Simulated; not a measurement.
# Charge state +1 of V_Be (site 2) in BeH2 (Ibam)

One charge state (+1) of a vacancy in BeH2 (Ibam), run in a cell of 72 host atoms with 1 Be taken out.

Method: plane-wave PAW DFT, PBEsol; relaxation and single points of a defect supercell at fixed charge in a uniform background.

## (1) Starting point

The cell holds 71 atoms: 23 Be and 48 H. Cell: a = 11.555 Å, b = 8.530 Å, c = 9.625 Å, α = 78.8°, β = 46.4°, γ = 54.8°. It derives from BeH2 (space group Ibam). Nearest the centre at fractional (0.125, 0.625, 0.875): H27 at 1.44 Å, H32 at 1.44 Å, H64 at 1.44 Å, H36 at 1.44 Å, Be19 at 2.44 Å, Be9 at 2.44 Å, Be12 at 2.44 Å, Be20 at 2.44 Å. The cell carries charge +1.

Known beforehand: the electronic dielectric constant, (3.63, 3.74, 3.59), and the static one, (4.37, 5.16, 5.26), from a response run on this crystal (DFPT, PBEsol) at that run's own cell.

The cell's shortest repeat is 8.0 Å.

The total moment is held at 1 μB.

## (2) Relaxing the atoms, PBEsol

Each atom starts 0.05 Å or so off its site in a random direction: a symmetric start keeps its symmetry, and would miss off-centre moves and Jahn–Teller distortions. Forces are taken at one point at (¼, ¼, ¼). The cell holds 1 electron fewer than the neutral one, with a uniform background that keeps it neutral on the whole. The electron count is odd, so at least one spin is unpaired; this run locks the moment at 1 μB.

qp1_M1.relax/input.yaml

```yaml
crystal:
  lattice:
    - [0.0, 8.75735955, 7.53777216]
    - [3.99332615, 0.0, 7.53777216]
    - [3.99332615, 8.75735955, 0.0]
  atoms:
    - { symbol: Be, position: [0.125, 0.625, 0.375] }
    - { symbol: Be, position: [0.375, 0.875, 0.625] }
    - { symbol: Be, position: [0.625, 0.125, 0.875] }
    - { symbol: Be, position: [0.875, 0.375, 0.125] }
    - { symbol: Be, position: [0.375, 0.875, 0.125] }
    - { symbol: Be, position: [0.625, 0.125, 0.375] }
    - { symbol: Be, position: [0.875, 0.375, 0.625] }
    - { symbol: Be, position: [0.02468412, 0.47531588, 0.64340939] }
    - { symbol: Be, position: [0.27468412, 0.72531588, 0.89340939] }
    - { symbol: Be, position: [0.52468412, 0.97531588, 0.14340939] }
    - { symbol: Be, position: [0.77468412, 0.22531588, 0.39340939] }
    - { symbol: Be, position: [0.14340939, 0.35659061, 0.02468412] }
    - { symbol: Be, position: [0.39340939, 0.60659061, 0.27468412] }
    - { symbol: Be, position: [0.64340939, 0.85659061, 0.52468412] }
    - { symbol: Be, position: [0.89340939, 0.10659061, 0.77468412] }
    - { symbol: Be, position: [0.10659061, 0.89340939, 0.22531588] }
    - { symbol: Be, position: [0.35659061, 0.14340939, 0.47531588] }
    - { symbol: Be, position: [0.60659061, 0.39340939, 0.72531588] }
    - { symbol: Be, position: [0.85659061, 0.64340939, 0.97531588] }
    - { symbol: Be, position: [0.22531588, 0.77468412, 0.60659061] }
    - { symbol: Be, position: [0.47531588, 0.02468412, 0.85659061] }
    - { symbol: Be, position: [0.72531588, 0.27468412, 0.10659061] }
    - { symbol: Be, position: [0.97531588, 0.52468412, 0.35659061] }
    - { symbol: H, position: [0.16190418, 0.99209117, 0.24854513] }
    - { symbol: H, position: [0.41190418, 0.24209117, 0.49854513] }
    - { symbol: H, position: [0.66190418, 0.49209117, 0.74854513] }
    - { symbol: H, position: [0.91190418, 0.74209117, 0.99854513] }
    - { symbol: H, position: [0.00790883, 0.83809582, 0.40254049] }
    - { symbol: H, position: [0.25790883, 0.08809582, 0.65254049] }
    - { symbol: H, position: [0.50790883, 0.33809582, 0.90254049] }
    - { symbol: H, position: [0.75790883, 0.58809582, 0.15254049] }
    - { symbol: H, position: [0.24854513, 0.59745951, 0.66190418] }
    - { symbol: H, position: [0.49854513, 0.84745951, 0.91190418] }
    - { symbol: H, position: [0.74854513, 0.09745951, 0.16190418] }
    - { symbol: H, position: [0.99854513, 0.34745951, 0.41190418] }
    - { symbol: H, position: [0.09745951, 0.74854513, 0.99209117] }
    - { symbol: H, position: [0.34745951, 0.99854513, 0.24209117] }
    - { symbol: H, position: [0.59745951, 0.24854513, 0.49209117] }
    - { symbol: H, position: [0.84745951, 0.49854513, 0.74209117] }
    - { symbol: H, position: [0.21958051, 0.78041949, 0.46069034] }
    - { symbol: H, position: [0.46958051, 0.03041949, 0.71069034] }
    - { symbol: H, position: [0.71958051, 0.28041949, 0.96069034] }
    - { symbol: H, position: [0.96958051, 0.53041949, 0.21069034] }
    - { symbol: H, position: [0.21069034, 0.28930966, 0.46958051] }
    - { symbol: H, position: [0.46069034, 0.53930966, 0.71958051] }
    - { symbol: H, position: [0.71069034, 0.78930966, 0.96958051] }
    - { symbol: H, position: [0.96069034, 0.03930966, 0.21958051] }
    - { symbol: H, position: [0.03041949, 0.46958051, 0.78930966] }
    - { symbol: H, position: [0.28041949, 0.71958051, 0.03930966] }
    - { symbol: H, position: [0.53041949, 0.96958051, 0.28930966] }
    - { symbol: H, position: [0.78041949, 0.21958051, 0.53930966] }
    - { symbol: H, position: [0.03930966, 0.96069034, 0.78041949] }
    - { symbol: H, position: [0.28930966, 0.21069034, 0.03041949] }
    - { symbol: H, position: [0.53930966, 0.46069034, 0.28041949] }
    - { symbol: H, position: [0.78930966, 0.71069034, 0.53041949] }
    - { symbol: H, position: [0.15254049, 0.50145487, 0.25790883] }
    - { symbol: H, position: [0.40254049, 0.75145487, 0.50790883] }
    - { symbol: H, position: [0.65254049, 0.00145487, 0.75790883] }
    - { symbol: H, position: [0.90254049, 0.25145487, 0.00790883] }
    - { symbol: H, position: [0.00145487, 0.65254049, 0.58809582] }
    - { symbol: H, position: [0.25145487, 0.90254049, 0.83809582] }
    - { symbol: H, position: [0.50145487, 0.15254049, 0.08809582] }
    - { symbol: H, position: [0.75145487, 0.40254049, 0.33809582] }
    - { symbol: H, position: [0.24209117, 0.41190418, 0.84745951] }
    - { symbol: H, position: [0.49209117, 0.66190418, 0.09745951] }
    - { symbol: H, position: [0.74209117, 0.91190418, 0.34745951] }
    - { symbol: H, position: [0.99209117, 0.16190418, 0.59745951] }
    - { symbol: H, position: [0.08809582, 0.25790883, 0.00145487] }
    - { symbol: H, position: [0.33809582, 0.50790883, 0.25145487] }
    - { symbol: H, position: [0.58809582, 0.75790883, 0.50145487] }
    - { symbol: H, position: [0.83809582, 0.00790883, 0.75145487] }
  host:
    repeats: [1, 1, 1]
    atoms:
      - { symbol: Be, position: [0.125, 0.625, 0.375] }
      - { symbol: Be, position: [0.375, 0.875, 0.625] }
      # ... 70 more atoms of the perfect host
total_charge: 1
basis:
  ecutwfc: 420
  xc_grid: 2
hamiltonian:
  xc: pbesol
kpoints:
  mp_grid: { grid: [1, 1, 1], shift: [0.25, 0.25, 0.25] }
magnetization:
  spin_polarized: true
  initial_magnetization: 1
  spin_locking: { lock_magnetization: hard }
scf:
  occupations: { method: fixed }
  max_iter: 100
output:
  forces: true
  charged_corrections:
    epsilon: [3.63, 3.74, 3.59]
    static_epsilon: [4.37, 5.16, 5.26]
    defect_position: [0.125, 0.625, 0.875]
relax:
  f_tol: 0.02
  max_steps: 80
  random_displacement: { amplitude: 0.05, seed: 6065 }
checkpoint:
  write: "../qp1_M1.relax.run"
  compress: false
  write_wavefunctions: true
  write_every: 100000
```

On the command line:

```
$ dft run input.yaml --threads 4 --pin off --max-ram 7536MiB --backend cpu --events-out ev --progress --plain --runs-dir out
```

Numbers of over 12 decimals in the logs are rounded to 6 here.

The program printed:

```text
[... repeated set-up lines and file paths are left out, and long positions are rounded to six places ...]
Engine: dft, aarch64-unknown-linux-gnu
Pseudopotentials: kind: paw
Pseudopotential: Be, paw, valence charge 2, recommended cutoff 420 eV (normal), Be.paw
Pseudopotential: H, paw, valence charge 1, recommended cutoff 420 eV (normal), H.paw
Functional definition: PBEsol
  exchange = pbesol_x
  correlation = pbesol_c
Crystal: 71 atoms, lattice volume = 527.207 Å³
Basis set: ecut = 420 eV, 10305 PW (Γ), exchange–correlation on 160×120×144 points (8 copies of the dense FFT grid, shifted against one another)
Bands: 118, of which v1, the nominal top of the filled ones, is band 47 counted from 1 (46 counted from 0)
Symmetry: 1 space group operations
k-points: 1
Non-local potential: Be, projectors of the file, l = 0: 2, l = 1: 2, l = 2: 1
Non-local potential: H, projectors of the file, l = 0: 2, l = 1: 1
PAW form: soft (Blöchl's): semilocal exchange-correlation on the pseudo side does not see the compensation charge
PAW frozen core: Be, regenerated for the run's functional, and the local potential with it (the file was generated under x = pbe(κ = 0.804, μ = 0.219515), c = pbe(β = 0.066725))
PAW one-centre angular grid: Be, 110 points (default); XC on 64 Gauss nodes
PAW one-centre angular grid: H, 110 points (default); XC on 64 Gauss nodes
Initial density: superposition of atomic densities (chi_scale 0.1, normalization cell, long waves kept (reshape's long-wave potential 0.04 eV rms))
Starting moments: Σ|m| = 1 μB on 71 of 71 sites
Initial wavefunctions: pseudopotential atomic-orbital guess
Functional: x = pbesol(κ = 0.804, μ = 0.123457), c = pbesol(β = 0.046)
SCF iter   1: F=—  HF=-2835.253756 eV  |F-HF|=—  |Δ(HF+E_count)|=         —  Δρ=4.39e-2 (↑4.34e-2 ↓4.39e-2)  dr2=3.98e1  dr2_m=1.64e-1  M=1.000 μB ∫|m|=1.018 μB  β_m=0.30  ethr=3.10e-3  ⟨swp⟩=6.0  Hψ=954  notcnv=0  defer=134
preconditioner: auto → Resta (q_TF=auto, 2.043 Å⁻¹)  ε∞=2.6  [insulator: Δε(μ)=0.103 eV  Ē_g=12.394 eV  n_scr=78 (ndim 8)  ℏωp=15.6 eV  f_vac=0.000  ε∞_Penn≈2.6]
spin=Collinear: Resta preconditioning applied to the charge; magnetization (m = ρ↑ − ρ↓) channel mixes plain (no charge-response kernel on spin).
SCF iter   2: F=—  HF=-2829.417805 eV  |F-HF|=—  |Δ(HF+E_count)|=    5.84e0  Δρ=3.21e-2 (↑3.21e-2 ↓3.21e-2)  dr2=2.50e1  dr2_m=1.20e-1  M=1.000 μB ∫|m|=1.076 μB  β_m=0.46  ethr=3.10e-3  ⟨swp⟩=3.0  Hψ=348  notcnv=0  defer=138
SCF iter   3: F=—  HF=-2826.169418 eV  |F-HF|=—  |Δ(HF+E_count)|=    3.25e0  Δρ=2.07e-2 (↑2.07e-2 ↓2.03e-2)  dr2=1.26e1  dr2_m=4.47e-2  M=1.000 μB ∫|m|=1.130 μB  β_m=0.52  ethr=3.10e-3  ⟨swp⟩=2.0  Hψ=315  notcnv=0  defer=135
SCF iter   4: F=—  HF=-2824.217493 eV  |F-HF|=—  |Δ(HF+E_count)|=    1.95e0  Δρ=9.12e-3 (↑9.12e-3 ↓9.05e-3)  dr2=3.53e0  dr2_m=2.25e-2  M=1.000 μB ∫|m|=1.602 μB  β_m=0.76  ethr=3.10e-3  ⟨swp⟩=2.5  Hψ=201  notcnv=0  defer=138
SCF iter   5: F=—  HF=-2823.782754 eV  |F-HF|=—  |Δ(HF+E_count)|=   4.35e-1  Δρ=9.84e-3 (↑9.84e-3 ↓8.72e-3)  dr2=4.08e0  dr2_m=1.05e-2  M=1.000 μB ∫|m|=1.506 μB  β_m=0.65  ethr=3.10e-3  ⟨swp⟩=2.5  Hψ=116  notcnv=0  defer=138
SCF iter   6: F=—  HF=-2823.535715 eV  |F-HF|=—  |Δ(HF+E_count)|=   2.47e-1  Δρ=5.20e-3 (↑3.54e-3 ↓5.20e-3)  dr2=7.37e-1  dr2_m=2.65e-2  M=1.000 μB ∫|m|=2.055 μB  β_m=0.72  ethr=3.10e-3  ⟨swp⟩=1.5  Hψ=253  notcnv=0  defer=134
SCF iter   7: F=—  HF=-2823.471925 eV  |F-HF|=—  |Δ(HF+E_count)|=   6.38e-2  Δρ=2.82e-3 (↑1.90e-3 ↓2.82e-3)  dr2=9.22e-2  dr2_m=1.94e-2  M=1.000 μB ∫|m|=2.176 μB  β_m=0.86  ethr=7.93e-4  ⟨swp⟩=1.5  Hψ=107  notcnv=0  defer=131
SCF iter   8: F=—  HF=-2823.530454 eV  |F-HF|=—  |Δ(HF+E_count)|=   5.85e-2  Δρ=3.16e-3 (↑1.79e-3 ↓3.16e-3)  dr2=7.45e-2  dr2_m=2.32e-2  M=1.000 μB ∫|m|=2.315 μB  β_m=0.93  ethr=9.91e-5  ⟨swp⟩=2.5  Hψ=198  notcnv=0  defer=139
SCF iter   9: F=—  HF=-2823.561625 eV  |F-HF|=—  |Δ(HF+E_count)|=   3.12e-2  Δρ=3.92e-3 (↑3.92e-3 ↓1.55e-3)  dr2=1.31e-1  dr2_m=3.09e-2  M=1.000 μB ∫|m|=2.465 μB  β_m=0.63  ethr=8.01e-5  ⟨swp⟩=2.5  Hψ=211  notcnv=0  defer=139
SCF iter  10: F=-2823.542815 eV  HF=-2823.632765 eV  |F-HF|=8.99e-2  |Δ(HF+E_count)|=   7.11e-2  Δρ=2.73e-3 (↑2.73e-3 ↓2.54e-3)  dr2=1.56e-1  dr2_m=1.95e-2  M=1.000 μB ∫|m|=2.600 μB  β_m=0.63  ethr=8.01e-5  ⟨swp⟩=3.0  Hψ=187  notcnv=0  defer=139
SCF iter  11: F=-2823.624107 eV  HF=-2823.637256 eV  |F-HF|=1.31e-2  |Δ(HF+E_count)|=   4.49e-3  Δρ=7.51e-4 (↑7.51e-4 ↓6.92e-4)  dr2=1.92e-2  dr2_m=4.98e-4  M=1.000 μB ∫|m|=2.620 μB  β_m=0.86  ethr=8.01e-5  ⟨swp⟩=2.5  Hψ=271  notcnv=0  defer=139
SCF iter  12: F=-2823.628223 eV  HF=-2823.634912 eV  |F-HF|=6.69e-3  |Δ(HF+E_count)|=   2.34e-3  Δρ=8.32e-4 (↑8.32e-4 ↓4.43e-4)  dr2=9.77e-3  dr2_m=1.23e-3  M=1.000 μB ∫|m|=2.581 μB  β_m=0.71  ethr=2.06e-5  ⟨swp⟩=3.0  Hψ=183  notcnv=0  defer=139
SCF iter  13: F=-2823.636852 eV  HF=-2823.637422 eV  |F-HF|=5.70e-4  |Δ(HF+E_count)|=   2.51e-3  Δρ=2.99e-4 (↑1.49e-4 ↓2.99e-4)  dr2=1.15e-3  dr2_m=1.59e-4  M=1.000 μB ∫|m|=2.601 μB  β_m=0.80  ethr=1.05e-5  ⟨swp⟩=3.0  Hψ=245  notcnv=0  defer=139
SCF iter  14: F=-2823.637301 eV  HF=-2823.637364 eV  |F-HF|=6.34e-5  |Δ(HF+E_count)|=   5.78e-5  Δρ=1.44e-4 (↑1.27e-4 ↓1.44e-4)  dr2=2.31e-4  dr2_m=7.19e-5  M=1.000 μB ∫|m|=2.605 μB  β_m=0.80  ethr=1.24e-6  ⟨swp⟩=2.5  Hψ=249  notcnv=0  defer=139
SCF iter  15: F=-2823.637067 eV  HF=-2823.637209 eV  |F-HF|=1.41e-4  |Δ(HF+E_count)|=   1.56e-4  Δρ=1.74e-4 (↑1.74e-4 ↓1.15e-4)  dr2=2.86e-4  dr2_m=8.33e-5  M=1.000 μB ∫|m|=2.598 μB  β_m=0.79  ethr=2.48e-7  ⟨swp⟩=2.0  Hψ=202  notcnv=0  defer=139
SCF iter  16: F=-2823.637461 eV  HF=-2823.637478 eV  |F-HF|=1.67e-5  |Δ(HF+E_count)|=   2.69e-4  Δρ=5.35e-5 (↑3.11e-5 ↓5.35e-5)  dr2=3.50e-5  dr2_m=5.81e-6  M=1.000 μB ∫|m|=2.602 μB  β_m=0.90  ethr=2.48e-7  ⟨swp⟩=2.0  Hψ=201  notcnv=0  defer=139
SCF iter  17: F=-2823.637476 eV  HF=-2823.637476 eV  |F-HF|=3.09e-7  |Δ(HF+E_count)|=   1.95e-6  Δρ=3.89e-5 (↑3.89e-5 ↓2.13e-5)  dr2=7.82e-6  dr2_m=4.01e-6  M=1.000 μB ∫|m|=2.603 μB  β_m=0.84  ethr=1.08e-8  ⟨swp⟩=2.0  Hψ=475  notcnv=0
SCF iter  18: F=-2823.637486 eV  HF=-2823.637486 eV  |F-HF|=5.30e-8  |Δ(HF+E_count)|=   9.76e-6  Δρ=6.06e-6 (↑5.74e-6 ↓6.06e-6)  dr2=3.59e-7  dr2_m=1.37e-7  M=1.000 μB ∫|m|=2.603 μB  ethr=8.41e-9  ⟨swp⟩=3.5  Hψ=431  notcnv=0
at 1 of the mixer's solves, the last at iteration 9, it left a direction of its history that read negative out of its fit and stepped the other way along it
SCF 1 converged in 18 iterations: F = -2823.637486 eV  dr2 = 3.59e-7
[...]
relax step  13: F+E_penalty+E_count = -2829.64083557 eV  Δ(F+E_penalty+E_count) = -6.490e-2 eV  max|allowed force component| = 4.357e-1 eV/Å  Δτ_max = 0.1945 Å  (5 SCF iters, dr2 threshold 1.00e-4 eV, accepted)
relax step  14: F+E_penalty+E_count = -2829.73704519 eV  Δ(F+E_penalty+E_count) = -9.621e-2 eV  max|allowed force component| = 3.602e-1 eV/Å  Δτ_max = 0.1957 Å  (5 SCF iters, dr2 threshold 1.00e-4 eV, accepted)
relax step  15: F+E_penalty+E_count = -2829.85127189 eV  Δ(F+E_penalty+E_count) = -1.142e-1 eV  max|allowed force component| = 3.517e-1 eV/Å  Δτ_max = 0.1951 Å  (4 SCF iters, dr2 threshold 8.86e-5 eV, accepted)
relax step  16: F+E_penalty+E_count = -2829.92809454 eV  Δ(F+E_penalty+E_count) = -7.682e-2 eV  max|allowed force component| = 4.268e-1 eV/Å  Δτ_max = 0.1906 Å  (5 SCF iters, dr2 threshold 8.45e-5 eV, accepted)
relax step  17: F+E_penalty+E_count = -2829.99392004 eV  Δ(F+E_penalty+E_count) = -6.583e-2 eV  max|allowed force component| = 2.114e-1 eV/Å  Δτ_max = 0.2000 Å  (5 SCF iters, dr2 threshold 1.00e-4 eV, accepted)
relax step  18: F+E_penalty+E_count = -2830.04744483 eV  Δ(F+E_penalty+E_count) = -5.352e-2 eV  max|allowed force component| = 1.111e-1 eV/Å  Δτ_max = 0.1958 Å  (5 SCF iters, dr2 threshold 1.10e-5 eV, accepted)
relax step  19: F+E_penalty+E_count = -2830.07780165 eV  Δ(F+E_penalty+E_count) = -3.036e-2 eV  max|allowed force component| = 9.360e-2 eV/Å  Δτ_max = 0.1950 Å  (5 SCF iters, dr2 threshold 3.03e-6 eV, accepted)
relax step  20: F+E_penalty+E_count = -2830.08864663 eV  Δ(F+E_penalty+E_count) = -1.084e-2 eV  max|allowed force component| = 7.887e-2 eV/Å  Δτ_max = 0.0884 Å  (6 SCF iters, dr2 threshold 2.42e-6 eV, accepted)
relax step  21: F+E_penalty+E_count = -2830.09330523 eV  Δ(F+E_penalty+E_count) = -4.659e-3 eV  max|allowed force component| = 6.200e-2 eV/Å  Δτ_max = 0.0620 Å  (5 SCF iters, dr2 threshold 4.41e-6 eV, accepted)
relax step  22: F+E_penalty+E_count = -2830.09512445 eV  Δ(F+E_penalty+E_count) = -1.819e-3 eV  max|allowed force component| = 3.696e-2 eV/Å  Δτ_max = 0.0558 Å  (5 SCF iters, dr2 threshold 2.38e-6 eV, accepted)
relax step  23: F+E_penalty+E_count = -2830.09665188 eV  Δ(F+E_penalty+E_count) = -1.527e-3 eV  max|allowed force component| = 9.685e-3 eV/Å  Δτ_max = 0.0215 Å  (5 SCF iters, dr2 threshold 4.86e-7 eV, accepted)
iter 1 solved again at ethr=1.37e-11 eV; its pass at ethr=3.10e-3 eV (dr2=1.28e-8 eV) is discarded
SCF iter   1: F=—  HF=-2830.096652 eV  |F-HF|=—  |Δ(HF+E_count)|=         —  Δρ=7.32e-7 (↑7.32e-7 ↓6.95e-7)  dr2=1.28e-8  dr2_m=3.84e-10  M=1.000 μB ∫|m|=1.063 μB  β_m=0.30  ethr=1.37e-11  ⟨swp⟩=1.0  Hψ=574  notcnv=0  defer=128
SCF iter   2: F=-2830.096652 eV  HF=-2830.096652 eV  |F-HF|=9.71e-9  |Δ(HF+E_count)|=   6.20e-9  Δρ=5.67e-7 (↑5.67e-7 ↓5.40e-7)  dr2=7.92e-9  dr2_m=2.27e-10  M=1.000 μB ∫|m|=1.063 μB  ethr=1.37e-11  ⟨swp⟩=2.0  Hψ=337  notcnv=0
SCF 24 converged in 2 iterations: F = -2830.096652 eV  dr2 = 7.92e-9
relax step  24: F+E_penalty+E_count = -2830.09665188 eV  Δ(F+E_penalty+E_count) = -1.195e-9 eV  max|allowed force component| = 9.688e-3 eV/Å  Δτ_max = 0.0000 Å  (2 SCF iters, accepted)
NSCF: frozen V_eff on 1 k-points
the band table was solved once a step of the walk had ended and its energy, with any forces and stress, was formed, with the checks that follow a solve (1644 applications of the Hamiltonian). They found nothing against the state; [...]
SCF converged after 2 iterations
Magnetization: 1.0000 μB (47.0000 up, 46.0000 down)
Absolute magnetization: 1.0637 μB (∫|ρ↑−ρ↓|, with the PAW one-centre terms)
Spin contamination: 0.0029 ħ² per cell (⟨S²⟩ above its minimum at these occupations)
Per-site moments (μB) at R_I (Å): [(-1.994945216195815e-6, 0.591435), (0.000768879, 0.587714), (-4.423865402990143e-5, 0.590746), [... 68 left out ...]
Free energy (F): -2830.096652 eV
Harris-Foulkes:  -2830.096652 eV  (|F-HF|=9.71e-9)
Internal energy: -2830.096652 eV  (E = F + TS)
E sigma→0 (E₀):  -2830.096652 eV
Fermi energy:    1.335805 (↑ 1.335805, ↓ -1.332387) eV
--- Per-component energies (eV) ---
  E_band       = -343.152570
  E_kinetic    = 1099.430430
  E_local      = -1065.917143  (includes V_loc(G=0)·N_el)
  E_nonlocal   = 178.889986
  E_hartree    = 253.953069
  E_xc         = -852.722572
  E_vxc        = -1001.249662  (∫ρ·V_xc dr)
  E_paw        = -1340.423874  (= ΣΔE_a)
  E_vpaw       = -62.150920  (= ΣTr[D̂ρ^β])
  E_aug_tail   = -0.061078  (compensation charges beyond the density's cutoff)
  E_ewald      = -1103.464689
  E_core_change = 0.219221  (= ΣΔE_core)
  E_smearing   = -0.000000  (= −TS)
  E_closure    = 0.000000  (closes the sum)
  E_deformation_potential = 8.827923  (in the stress; not in F)
  Σ components = -2830.096652   (vs F -2830.096652, Δ=0.00e0)
--- Forces (eV/Å), atoms counted from 1 ---
  atom   1  Be    -0.00141036    -0.00194476    -0.00230127
  atom   2  Be    -0.00251538     0.00160172     0.00119249
  [... 6 atoms left out ...]
  atom   9  Be     0.00802716    -0.00472682     0.00175879
  [... 2 atoms left out ...]
  atom  12  Be    -0.00253432    -0.00422865     0.00182868
  [... 6 atoms left out ...]
  atom  19  Be    -0.00282197    -0.00127164     0.00027435
  atom  20  Be    -0.00357465    -0.00103735    -0.00112397
  [... 6 atoms left out ...]
  atom  27  H     -0.00000008    -0.00117107     0.00476169
  [... 4 atoms left out ...]
  atom  32  H      0.00505628     0.00159351    -0.00193581
  [... 3 atoms left out ...]
  atom  36  H     -0.00828988    -0.00968711    -0.00569348
  [... 6 atoms left out ...]
  atom  43  H     -0.00107053    -0.00558768     0.00681698
  [... 1 atom left out ...]
  atom  45  H     -0.00151735     0.00015945    -0.00238537
  [... 18 atoms left out ...]
  atom  64  H      0.00546386     0.00493197     0.00308636
  [... 7 atoms left out ...]
  max |Σ_I F_I| component: 3.71e-5 eV/Å
--- Charged-cell corrections in eV (Makov–Payne, q = +1.000 e, ε = [4.370, 5.160, 5.260]) ---
  F (periodic)     = -2830.096652  (uncorrected; the corrections below are reported, never added to it)
  E_corr1          = +0.519439  (monopole, q²α_M/2ε̄L, of the cell on which ε is isotropic)
  F Makov-Payne    = -2829.577213  (F + E_corr1; no measured alignment; for a localised charge, not one spread in a band: unchecked)
  no potential alignment in this run, which stands beside a crystal: run the host's input off dft write-host-input, and read the two finished runs by dft place-levels (neither reads a slab, a wire or a sheet, whose cell leaves a vacuum)
--- Band table (eV) ---
  k-point 0 ↑: bands = ["-8.4425", "-7.6797", "-7.0183", "-6.8183", [... 110 left out ...] "12.2014", "12.2911", "12.4233", "12.5734"]
  k-point 0 ↓: bands = ["-8.3773", "-7.6357", "-6.9907", "-6.7925", [... 110 left out ...] "12.2604", "12.3438", "12.4668", "12.6389"]
--- Relaxed structure (24 steps of the walk, 24 accepted, 0 SCFs on fresh bases) ---
  F+E_penalty+E_count = -2830.09665188 eV   max|allowed force component| = 9.688e-3 eV/Å
  atoms:
    - { symbol: Be, position: [0.129271, 0.622965, 0.381181] }
    - { symbol: Be, position: [0.376995, 0.869601, 0.622390] }
    [... 6 atoms left out ...]
    - { symbol: Be, position: [0.291455, 0.722407, 0.887263] }
    [... 2 atoms left out ...]
    - { symbol: Be, position: [0.102549, 0.317999, 0.130059] }
    [... 6 atoms left out ...]
    - { symbol: Be, position: [0.866132, 0.617398, 0.955996] }
    - { symbol: Be, position: [0.220886, 0.786362, 0.601355] }
    [... 6 atoms left out ...]
    - { symbol: H, position: [1.026878, 0.658562, 0.852657] }
    [... 4 atoms left out ...]
    - { symbol: H, position: [0.139083, 0.661878, 0.743335] }
    [... 3 atoms left out ...]
    - { symbol: H, position: [0.131778, 0.725110, 0.921808] }
    [... 6 atoms left out ...]
    - { symbol: H, position: [1.001775, 0.535013, 0.182215] }
    [... 1 atom left out ...]
    - { symbol: H, position: [0.450523, 0.530085, 0.727091] }
    [... 18 atoms left out ...]
    - { symbol: H, position: [0.081608, 0.754182, 1.033783] }
    [... 7 atoms left out ...]
```

The job ended after 1.9 min (4 threads of Arm Neoverse V1, shared host; peak memory 1.1 GiB; 7.4 min of CPU time).

(Continued in part 2 of 2.)

[Logs are printed without paths, hosts, clocks, repeated set-up lines and the standing remarks that a program may print on its own settings, such as how far it seeks lower states.]

[Hosts, paths, dates, database ids (printed as entryN), source tags and the programs' standing remarks are cut or masked in the printed files.]

[A defect's name tells the site on which it was built; relaxed atoms can leave that site.]

[For some hosts the program warned that the k-mesh of the response run may be too coarse for force constants and the static dielectric constant; such warnings are not shown here.]
